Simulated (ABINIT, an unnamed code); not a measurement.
**SrClF (P4/nmm): G0W0 with ABINIT, start to end**

Aim: the G0W0 gap of SrClF (P4/nmm) on LDA, step by step.

Method: LDA and many-body steps on it, plane waves, in ABINIT 10.8.3.

This is a report of a sequence of runs, with most program output left out.

**1. The structure**

Symmetry: P4/nmm, No. 129, tetragonal system. Conventional cell: a = 4.126 Å, b = 4.126 Å, c = 6.958 Å, α = 90.00°, β = 90.00°, γ = 90.00°. Nearest to Sr lie 4 F at 2.49 Å and 6 Cl at 3.07 to 3.89 Å. Cl has 6 Sr at 3.07 to 3.89 Å nearest. F has 4 Sr at 2.49 Å nearest. Farther neighbours and most contacts between anions are not listed.

The cell and positions come from the Crystallography Open Database and are kept as given unless a step says otherwise.

**2. Ground state**

This step: ABINIT 10.8.3; DFT, LDA, plane waves, norm-conserving pseudopotentials.

The ground-state density comes first.

The input, run.abi:

```
acell 3*1.0 Angstrom
rprim 
  4.125900000000 0.000000000000 0.000000000000
  0.000000000000 4.125900000000 0.000000000000
  0.000000000000 0.000000000000 6.957900000000
ntypat 3
znucl 38 17 9
natom 6
typat 1 1 2 2 3 3
xred 
  0.500000000000 0.000000000000 0.201500000000
  0.000000000000 0.500000000000 0.798500000000
  0.500000000000 0.000000000000 0.642900000000
  0.000000000000 0.500000000000 0.357100000000
  0.000000000000 0.000000000000 0.000000000000
  0.500000000000 0.500000000000 0.000000000000
pp_dirpath "pseudos"
pseudos "Sr.upf, Cl.upf, F.upf"
ecut 36
ngkpt 6 6 4
nshiftk 1
shiftk 0 0 0
kptopt 1
chksymbreak 0
nband 31
occopt 1
tolvrs 1e-10
nstep 60
prtwf 0
optforces 0
optstress 0
indata_prefix "in"
outdata_prefix "out"
tmpdata_prefix "tmp"
```

Command:

```sh
> OMP_NUM_THREADS=1 mpirun -n 4 abinit run.abi > log
```

It took 99 s on 4 MPI ranks of Arm Neoverse V1, shared host; peak memory 0.48 GiB.

Numbers from this step:

```yaml
total_energy: -4110.4871 eV
gap: 5.614 eV
k_of_the_valence_top: 0, 0, 0
k_of_the_conduction_bottom: 0, 0, 0
least_direct_gap: 5.614 eV
```

The gap is direct, at Γ.

**3. Bands along the symmetry lines**

Levels along a band path, at the cheap level, show where the edges lie and whether the meshes to come will hold them.

The input, run.abi:

```
acell 3*1.0 Angstrom
rprim 
  4.125900000000 0.000000000000 0.000000000000
  0.000000000000 4.125900000000 0.000000000000
  0.000000000000 0.000000000000 6.957900000000
ntypat 3
znucl 38 17 9
natom 6
typat 1 1 2 2 3 3
xred 
  0.500000000000 0.000000000000 0.201500000000
  0.000000000000 0.500000000000 0.798500000000
  0.500000000000 0.000000000000 0.642900000000
  0.000000000000 0.500000000000 0.357100000000
  0.000000000000 0.000000000000 0.000000000000
  0.500000000000 0.500000000000 0.000000000000
pp_dirpath "pseudos"
pseudos "Sr.upf, Cl.upf, F.upf"
ecut 36
iscf -2
irdden 1
kptopt 0
nkpt 75
kpt 
  0.00000000 0.00000000 0.00000000
  0.00000000 0.06250000 0.00000000
  0.00000000 0.12500000 0.00000000
  0.00000000 0.18750000 0.00000000
  0.00000000 0.25000000 0.00000000
  0.00000000 0.31250000 0.00000000
  0.00000000 0.37500000 0.00000000
  0.00000000 0.43750000 0.00000000
  0.00000000 0.50000000 0.00000000
  0.06250000 0.50000000 0.00000000
  0.12500000 0.50000000 0.00000000
  0.18750000 0.50000000 0.00000000
  0.25000000 0.50000000 0.00000000
  0.31250000 0.50000000 0.00000000
  0.37500000 0.50000000 0.00000000
  0.43750000 0.50000000 0.00000000
  0.50000000 0.50000000 0.00000000
  0.43750000 0.43750000 0.00000000
  0.37500000 0.37500000 0.00000000
  0.31250000 0.31250000 0.00000000
  0.25000000 0.25000000 0.00000000
  0.18750000 0.18750000 0.00000000
  0.12500000 0.12500000 0.00000000
  0.06250000 0.06250000 0.00000000
  0.00000000 0.00000000 0.00000000
  0.00000000 0.00000000 0.06250000
  0.00000000 0.00000000 0.12500000
  0.00000000 0.00000000 0.18750000
  0.00000000 0.00000000 0.25000000
  0.00000000 0.00000000 0.31250000
  0.00000000 0.00000000 0.37500000
  0.00000000 0.00000000 0.43750000
  0.00000000 0.00000000 0.50000000
  0.00000000 0.06250000 0.50000000
  0.00000000 0.12500000 0.50000000
  0.00000000 0.18750000 0.50000000
  0.00000000 0.25000000 0.50000000
  0.00000000 0.31250000 0.50000000
  0.00000000 0.37500000 0.50000000
  0.00000000 0.43750000 0.50000000
  0.00000000 0.50000000 0.50000000
  0.06250000 0.50000000 0.50000000
  0.12500000 0.50000000 0.50000000
  0.18750000 0.50000000 0.50000000
  0.25000000 0.50000000 0.50000000
  0.31250000 0.50000000 0.50000000
  0.37500000 0.50000000 0.50000000
  0.43750000 0.50000000 0.50000000
  0.50000000 0.50000000 0.50000000
  0.43750000 0.43750000 0.50000000
  0.37500000 0.37500000 0.50000000
  0.31250000 0.31250000 0.50000000
  0.25000000 0.25000000 0.50000000
  0.18750000 0.18750000 0.50000000
  0.12500000 0.12500000 0.50000000
  0.06250000 0.06250000 0.50000000
  0.00000000 0.00000000 0.50000000
  0.00000000 0.50000000 0.00000000
  0.00000000 0.50000000 0.06250000
  0.00000000 0.50000000 0.12500000
  0.00000000 0.50000000 0.18750000
  0.00000000 0.50000000 0.25000000
  0.00000000 0.50000000 0.31250000
  0.00000000 0.50000000 0.37500000
  0.00000000 0.50000000 0.43750000
  0.00000000 0.50000000 0.50000000
  0.50000000 0.50000000 0.00000000
  0.50000000 0.50000000 0.06250000
  0.50000000 0.50000000 0.12500000
  0.50000000 0.50000000 0.18750000
  0.50000000 0.50000000 0.25000000
  0.50000000 0.50000000 0.31250000
  0.50000000 0.50000000 0.37500000
  0.50000000 0.50000000 0.43750000
  0.50000000 0.50000000 0.50000000
istwfk *1
nband 31
nbdbuf 2
tolwfr 1e-08
nstep 40
prtwf 0
prtvol 0
indata_prefix "in"
outdata_prefix "out"
tmpdata_prefix "tmp"
```

Run time: 2.5 min. Hardware: 4 MPI ranks; peak memory 0.59 GiB; 10 min of CPU time.

Numbers from this step:

| Item | Value |
| --- | --- |
| gap | 5.614 eV |
| k of the valence top | 0, 0, 0 |
| k of the conduction bottom | 0, 0, 0 |
| least direct gap | 5.614 eV |

The gap is 5.614 eV, as in the run before at this level.

The electronic bands at the labelled points (eV, zero at the top of the highest filled band):

| point | band 21 | band 22 | band 23 | band 24 | band 25 | band 26 | band 27 | band 28 |
| --- | --- | --- | --- | --- | --- | --- | --- | --- |
| Γ | -0.97 | -0.05 | 0.00 | 0.00 | 5.61 | 5.77 | 7.14 | 7.53 |
| halfway | -0.91 | -0.47 | -0.23 | -0.11 | 6.64 | 6.93 | 7.31 | 7.34 |
| X | -0.66 | -0.66 | -0.32 | -0.32 | 6.84 | 6.84 | 7.63 | 7.63 |
| halfway | -0.67 | -0.67 | -0.28 | -0.28 | 7.31 | 7.31 | 7.62 | 7.62 |
| M | -0.74 | -0.74 | -0.35 | -0.35 | 7.61 | 7.61 | 8.05 | 8.05 |
| halfway | -0.78 | -0.62 | -0.18 | -0.16 | 7.14 | 7.40 | 7.43 | 7.61 |
| Γ | -0.97 | -0.05 | 0.00 | 0.00 | 5.61 | 5.77 | 7.14 | 7.53 |
| halfway | -0.90 | -0.30 | -0.02 | -0.02 | 5.83 | 6.20 | 7.15 | 7.60 |
| Z | -0.84 | -0.65 | -0.05 | -0.05 | 6.42 | 6.42 | 6.88 | 7.47 |
| halfway | -0.79 | -0.28 | -0.16 | -0.16 | 6.87 | 6.92 | 7.59 | 7.60 |
| R | -0.62 | -0.62 | -0.19 | -0.19 | 6.96 | 6.96 | 8.13 | 8.13 |
| halfway | -0.72 | -0.72 | -0.33 | -0.33 | 7.64 | 7.64 | 8.35 | 8.35 |
| A | -0.60 | -0.60 | -0.43 | -0.43 | 8.13 | 8.13 | 8.33 | 8.33 |
| halfway | -1.17 | -0.40 | -0.28 | -0.17 | 7.48 | 7.57 | 7.96 | 7.96 |
| Z | -0.84 | -0.65 | -0.05 | -0.05 | 6.42 | 6.42 | 6.88 | 7.47 |
| jump to X | -0.66 | -0.66 | -0.32 | -0.32 | 6.84 | 6.84 | 7.63 | 7.63 |
| halfway | -0.64 | -0.64 | -0.25 | -0.25 | 6.90 | 6.90 | 7.93 | 7.93 |
| R | -0.62 | -0.62 | -0.19 | -0.19 | 6.96 | 6.96 | 8.13 | 8.13 |
| jump to M | -0.74 | -0.74 | -0.35 | -0.35 | 7.61 | 7.61 | 8.05 | 8.05 |
| halfway | -0.66 | -0.66 | -0.39 | -0.39 | 7.85 | 7.85 | 8.18 | 8.18 |
| A | -0.60 | -0.60 | -0.43 | -0.43 | 8.13 | 8.13 | 8.33 | 8.33 |

**4. Empty states on the mesh, 4×4×2 mesh, 320 bands**

The sums over transitions need many empty states on a uniform mesh; this step solves for them.

The input, run.abi:

```
acell 3*1.0 Angstrom
rprim 
  4.125900000000 0.000000000000 0.000000000000
  0.000000000000 4.125900000000 0.000000000000
  0.000000000000 0.000000000000 6.957900000000
ntypat 3
znucl 38 17 9
natom 6
typat 1 1 2 2 3 3
xred 
  0.500000000000 0.000000000000 0.201500000000
  0.000000000000 0.500000000000 0.798500000000
  0.500000000000 0.000000000000 0.642900000000
  0.000000000000 0.500000000000 0.357100000000
  0.000000000000 0.000000000000 0.000000000000
  0.500000000000 0.500000000000 0.000000000000
pp_dirpath "pseudos"
pseudos "Sr.upf, Cl.upf, F.upf"
ecut 36
ngkpt 4 4 2
nshiftk 1
shiftk 0 0 0
kptopt 1
chksymbreak 0
iscf -2
irdden 1
istwfk *1
nband 320
nbdbuf 28
tolwfr 1e-09
nstep 60
prtvol 0
indata_prefix "in"
outdata_prefix "out"
tmpdata_prefix "tmp"
```

Run time: 8.9 min. Hardware: 4 MPI ranks; peak memory 0.81 GiB; 36 min of CPU time.

Numbers from this step:

```yaml
gap: 5.614 eV
k_of_the_valence_top: 0, 0, 0
k_of_the_conduction_bottom: 0, 0, 0
least_direct_gap: 5.614 eV
k_points_computed: 12
lowest_point_of_the_top_converged_band_above_the_valence_top: 91.2569 eV
```

On this mesh the gap is 5.614 eV.

**5. Screening, 4×4×2 mesh, 292 bands, screening to 217.7 eV**

The RPA dielectric matrix is built and inverted for each q.

This step: RPA screening on LDA, plane waves, norm-conserving pseudopotentials.

run.abi: that of step 4 with these lines changed.

```diff
@@ -24,10 +24,11 @@
 chksymbreak 0
-iscf -2
-irdden 1
 istwfk *1
-nband 320
-nbdbuf 28
-tolwfr 1e-09
-nstep 60
-prtvol 0
+occopt 1
+irdwfk 1
+optdriver 3
+nband 292
+ecuteps 8
+inclvkb 2
+awtr 1
+symchi 1
 indata_prefix "in"
```

Wall time 20 min (4 MPI ranks); peak memory 4.8 GiB; 81 min of CPU time.

This step gave:

- ε∞ with local fields, on this mesh, along the program's q direction: 2.853
- the same without local fields: 3.270
- plasma frequency: 23.64 eV
- plane waves in the screening matrix: 829

Local fields lower ε∞ by 13 %. On a Γ-centred mesh this coarse the value itself is usually too large, while a short band sum pulls it down.

**6. Self-energy, 4×4×2 mesh, 292 bands, screening to 217.7 eV**

The self-energy is evaluated for the states that the input lists, and the levels follow from it, in one-shot runs by the linearised quasiparticle equation.

This step: G0W0 on LDA, plane waves, norm-conserving pseudopotentials.

run.abi: that of step 5 with these lines changed.

```diff
@@ -27,8 +27,15 @@
 irdwfk 1
-optdriver 3
+optdriver 4
 nband 292
+gwcalctyp 0
+ecutsigx 36
+symsigma 1
+nkptgw 1
+kptgw 
+  0.0000000000 0.0000000000 0.0000000000
+bdgw 
+  23 26
 ecuteps 8
-inclvkb 2
-awtr 1
-symchi 1
+irdscr 1
+ppmodel 1
 indata_prefix "in"
```

It took 1.9 min on 4 MPI ranks; peak memory 5.7 GiB.

Numbers from this step:

```
G0W0 gap on the points computed              : 8.859 eV
starting gap on the mesh                     : 5.614 eV
k of the valence top                         : 0, 0, 0
k of the conduction bottom                   : 0, 0, 0
Z at the valence top                         : 0.815
Z at the conduction bottom                   : 0.859
least direct G0W0 gap on the computed points : 8.859 eV
```

The gap on the mesh goes from 5.61 eV to 8.86 eV, a correction of +3.25 eV.

Limits: finite bands, cutoff and mesh; no spin-orbit coupling; coarse k mesh. v1 is the top filled band, c1 the lowest empty one. The levels before and after the correction (eV, zero at the valence-band top of each column):

|  | conduction bottom | valence top |
| --- | --- | --- |
| Kohn-Sham | 5.61 | 0.00 |
| G0W0 | 8.86 | 0.00 |

|  | level | energy (eV) |
| --- | --- | --- |
| Kohn-Sham | Γ v2-v1 | 0.000 |
| Kohn-Sham | Γ c1 | 5.614 |
| Kohn-Sham | Γ c2 | 5.766 |
| G0W0 | Γ v2-v1 | 0.000 |
| G0W0 | Γ c1 | 8.877 |
| G0W0 | Γ c2 | 8.859 |

**7. Where the time went**

Times are wall times on 4 MPI ranks of Arm Neoverse V1, shared host, good to a factor of about two.

| step | time | share | memory (GiB) |
| --- | --- | --- | --- |
| ground state | 99 s | 5 % | 0.48 |
| bands along the symmetry lines | 2.5 min | 7 % | 0.59 |
| empty states on the mesh | 8.9 min | 25 % | 0.81 |
| screening | 20 min | 57 % | 4.8 |
| self-energy | 1.9 min | 6 % | 5.7 |

**8. Summary of results**

```
LDA gap              : 5.61 eV, direct
G0W0 gap on the mesh : 8.86 eV
GW settings          : 4×4×2 mesh, 292 bands, screening to 217.7 eV, Godby-Needs plasmon pole
known limits         : not at the basis limit; no spin-orbit coupling; coarse k mesh
```

In words: G0W0 moves the gap on the mesh from 5.61 eV to 8.86 eV (+3.25 eV), with Z of 0.81 and 0.86 at the edges. Local fields lower the RPA ε∞ on this mesh from 3.27 to 2.85; a Γ-centred mesh this coarse tends to raise both, most where the direct gap is narrow, while a short band sum lowers them. Only 1 of the mesh's irreducible points was corrected, so a valley elsewhere could overtake. The dearest step here is «screening». Bands and cutoff are finite, so the gap is not at the basis limit. The miss can reach some tenths of an eV and take either sign; the mesh is an error of its own. In the G0W0 run levels were corrected at 1 k point alone, so a gap called «on the mesh» is the least over those, and an edge elsewhere would be missed. The 4×4×2 mesh is coarse for this cell, which bears on the long-range parts of exchange and screening. The many-body steps are scalar-relativistic: spin-orbit coupling is not in them.

[Paths, hosts, dates, memory and timing lines, banners, echoed tables and standing remarks are left out of the program output.]

[Logs are printed without paths, hosts, clocks, repeated set-up lines and the standing remarks that a program may print on its own settings, such as how far it seeks lower states.]

[Runs of the session that timed out or met a known fault of the program may be left out.]

[Hosts, paths, dates, database ids (printed as entryN), source tags and the programs' standing remarks are cut or masked in the printed files.]

[G0W0 gaps are taken among the corrected bands and points alone; a level outside them can change the order at an edge.]

[Where the unnamed code stands beside ABINIT at settings called matched, ABINIT's density can come from a denser mesh and the files from another edition; pairs whose starting gaps differed by over 0.03 eV were left out, so agreement reads better than it is.]
